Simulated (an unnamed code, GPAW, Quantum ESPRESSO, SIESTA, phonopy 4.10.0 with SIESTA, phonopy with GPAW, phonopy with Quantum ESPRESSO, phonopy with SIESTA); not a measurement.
# NbB2 (P6/mmm): phonons from several programs, part 3 of 3

How far do programs and bases agree on the phonons of NbB2 (P6/mmm)?

Quantum ESPRESSO 7.5; DFT LDA, scalar-relativistic, plane waves, JTH PAW pseudopotentials (first level; the others are named where they enter).

So far. Step 9 (Side by side: Quantum ESPRESSO LDA JTH PAW 40 (own …): The largest difference on the solved modes is 4.1 cm⁻¹, 0.50 % of the first level's highest frequency, between 820 and 825 cm⁻¹ as paired by rank.

The database entry behind the starting cell differs from later determinations by our own check (an axis about 1.2 % long against later determinations), so it need not match the best structure at ambient conditions.

### 12. From forces to phonons, SIESTA LDA SZP (own cell) (continued)

Level of this step: DFT LDA, numerical atomic orbitals (SZP), PseudoDojo norm-conserving pseudopotentials converted to PSML (phonopy 4.10.0 with SIESTA).

Frequencies (cm⁻¹) at each irreducible wavevector; negative means imaginary. Frequencies by wavevector:

```csv
q (fractions),star,mode 1,mode 2,mode 3,mode 4,mode 5,mode 6,mode 7,mode 8,mode 9
0 0 0,1,0,0,0,444.3,444.3,525.2,542.2,850.6,850.6
-0.5 0 0,3,213.2,215.1,232.3,491.1,513.2,538.1,712.4,799.6,822.9
0 0 -0.5,1,177.6,177.6,237.5,439.3,439.3,547.3,586.7,829.8,829.8
-0.5 0 -0.5,3,175.7,206.3,217.2,492.6,559.6,592.7,720.6,756.4,833.3
```

The highest mode goes from 820 cm⁻¹ in the first level to 856 cm⁻¹, in a cell 1.7 % larger.

### 13. Side by side: Quantum ESPRESSO LDA JTH PAW 40 (own cell) and SIESTA LDA SZP (own cell)

Modes are paired by rank here, not by symmetry.

Worked out from the results:

```
root-mean-square difference             : 20.19 cm⁻¹
largest difference                      : 43.39 cm⁻¹
root-mean-square difference on the path : 18.7 cm⁻¹
largest difference on the path          : 44.9 cm⁻¹
```

The 12 of 33 modes that differ most. Frequencies side by side:

```csv
q (reciprocal lattice),mode,Quantum ESPRESSO LDA JTH PAW 40 (own cell) (cm⁻¹),SIESTA LDA SZP (own cell) (cm⁻¹)
0 0 0,6,495.5,525.2
0 0 0,7,568.9,542.2
0 0 0,8,820.5,850.6
0 0 0,9,820.5,850.6
-0.5 0 0,8,770.6,799.6
-0.5 0 0,9,779.5,822.9
0 0 -0.5,6,570.6,547.3
0 0 -0.5,8,796.3,829.8
0 0 -0.5,9,796.3,829.8
-0.5 0 -0.5,5,539.8,559.6
-0.5 0 -0.5,8,730.6,756.4
-0.5 0 -0.5,9,791.2,833.3
```

Lines: Quantum ESPRESSO LDA JTH PAW 40 (own cell). The phonon branches at the labelled points (cm⁻¹):

```csv
point,branch 1,branch 2,branch 3,branch 4,branch 5,branch 6,branch 7,branch 8,branch 9
Γ,0,0,0,437,437,496,569,820,820
halfway,153,155,186,476,506,542,560,802,813
M,205,205,219,501,523,535,715,771,780
halfway,208,209,218,507,529,555,708,744,801
K,212,215,215,517,517,592,713,713,812
halfway,168,171,197,496,510,535,583,803,803
Γ,0,0,0,437,437,496,569,820,820
halfway,128,128,165,436,436,531,572,808,808
A,180,180,218,436,436,571,574,796,796
halfway,176,196,198,466,555,556,585,795,797
L,172,189,208,498,540,596,726,731,791
halfway,180,189,205,540,548,587,714,720,794
H,189,195,195,567,567,595,700,700,796
halfway,178,195,198,488,554,574,585,792,796
A,180,180,218,436,436,571,574,796,796
L,172,189,208,498,540,596,726,731,791
halfway,190,198,214,510,537,550,723,748,785
M,205,205,219,501,523,535,715,771,780
H,189,195,195,567,567,595,700,700,796
halfway,201,204,204,543,543,594,707,707,804
K,212,215,215,517,517,592,713,713,812
```

The same for SIESTA LDA SZP (own cell):

```csv
point,branch 1,branch 2,branch 3,branch 4,branch 5,branch 6,branch 7,branch 8,branch 9
Γ,0,0,0,444,444,525,542,851,851
M,213,215,232,491,513,538,712,800,823
K,225,227,227,513,513,572,731,731,856
Γ,0,0,0,444,444,525,542,851,851
A,178,178,238,439,439,547,587,830,830
L,176,206,217,493,560,593,721,756,833
H,197,197,219,572,576,576,716,716,841
A,178,178,238,439,439,547,587,830,830
L,176,206,217,493,560,593,721,756,833
M,213,215,232,491,513,538,712,800,823
H,197,197,219,572,576,576,716,716,841
K,225,227,227,513,513,572,731,731,856
```

The first set of phonon branches as a text plot (rows in cm⁻¹):

```
    838 |*                 **
    802 |******  *********** ****************************  ******
    766 |      ***    *                *       **        **
    731 |       * ** *                  ****  *      ******
    695 |      * *****                  *  ***             ******
    660 |     *       *                *      **
    624 |    *         *
    588 |          ***  *      *************************   ******
    553 |****    **   * ***************************************
    517 |  ****************  **           *     * *   *****    **
    481 |*****          * ***       ******       * * *
    446 |***             ************             ***
    410 |
    374 |
    339 |
    303 |
    267 |
    232 |      ********          **                 *    **     *
    196 |   *************      ** *******************************
    160 |  **           **     ***  *******      **  **
    125 | **             **   *
     89 | *               *   *
     53 |*                 * *
     18 |*                 **
         Γ      M   K       Γ     A      L   H       L     H    K
```

Differences on the mesh leave out the acoustic modes at Γ and count each listed wavevector once.

The largest difference on the solved modes is 43.4 cm⁻¹, 5.3 % of the first level's highest frequency, between 779 and 823 cm⁻¹ as paired by rank.

### 14. The ladder

Results are set side by side.

No LO-TO term in any row. Ladder, by row:

```csv
level,volume (Å³/atom),highest (cm⁻¹),mean of the real modes (cm⁻¹),"deepest imaginary point, path included (cm⁻¹; 0: none)",zero-point energy (eV/cell),supercell
Quantum ESPRESSO LDA JTH PAW 40 (own cell),8.932,820.5,483.8,0,0.2699,2x2x2
GPAW LDA 650 (own cell),8.891,824.6,484.9,0,0.2706,2x2x2
SIESTA LDA SZP (own cell),9.087,855.6,493.9,0,0.2756,2x2x2
```

The highest mode spans 820.5 to 855.6 cm⁻¹ over the rows.

### 15. Outcome

```
space group after relaxation                                                     : P6/mmm
highest optical zone-centre mode (no LO-TO term) (first level)                   : 820.5 cm⁻¹
lowest mode on the q mesh (acoustic ones at the zone centre apart) (first level) : 171.9 cm⁻¹
highest frequency, Quantum ESPRESSO LDA JTH PAW 40 (own cell)                    : 820.5 cm⁻¹
highest frequency, GPAW LDA 650 (own cell)                                       : 824.6 cm⁻¹
highest frequency, SIESTA LDA SZP (own cell)                                     : 855.6 cm⁻¹
```

**Reading.** Each in its own relaxed cell, GPAW LDA 650 misses Quantum ESPRESSO LDA JTH PAW 40 by 0.24 %, and SIESTA LDA SZP, the farthest, misses it by 2.5 % of its highest frequency (root mean square). With Quantum ESPRESSO LDA, NbB2 is stable on the wavevectors solved, and its spectrum reaches 820 cm⁻¹. GPAW LDA 650 (own cell) and SIESTA LDA SZP (own cell) stand 2.3 % apart by the same measure. Where modes are paired by rank, a crossing of modes can hide larger changes than these shares show. These are harmonic frequencies at zero temperature: anharmonic shifts and linewidths and thermal expansion are left out. In a metal the frequencies hang on the k mesh and the smearing, most of all near Kohn anomalies. The runs are without spin polarisation, although the cell has an odd electron count or an open d or f shell, so a magnetic state was not tested. The unnamed code's run uses PAW files made for PBE under another functional. The q mesh stands for a supercell only 6.1 Å across, so branches between the solved wavevectors are rough. The electrons are smeared by 0.1 eV in the forces, which acts like an electron temperature; in a metal or semimetal, modes can move by several per cent with it and with the k mesh.

Wall times in the study that this comes from, which may hold more runs than are used here (LDA, NbB2), on shared hosts:

| program | run | atoms | k-mesh | cutoff | basis | supercell | hardware | wall time |
| --- | --- | --- | --- | --- | --- | --- | --- | --- |
| unnamed code | SCF | 3 | 6×6×6 | 420 eV | – | – | 4 threads of Arm Neoverse V1 | 0.42 s |

[Host names and launcher messages were left out of these logs when they were recorded.]

[Logs are printed without paths, hosts, clocks, repeated set-up lines and the standing remarks that a program may print on its own settings, such as how far it seeks lower states.]

[Hosts, paths, dates, database ids (printed as entryN), source tags and the programs' standing remarks are cut or masked in the printed files.]
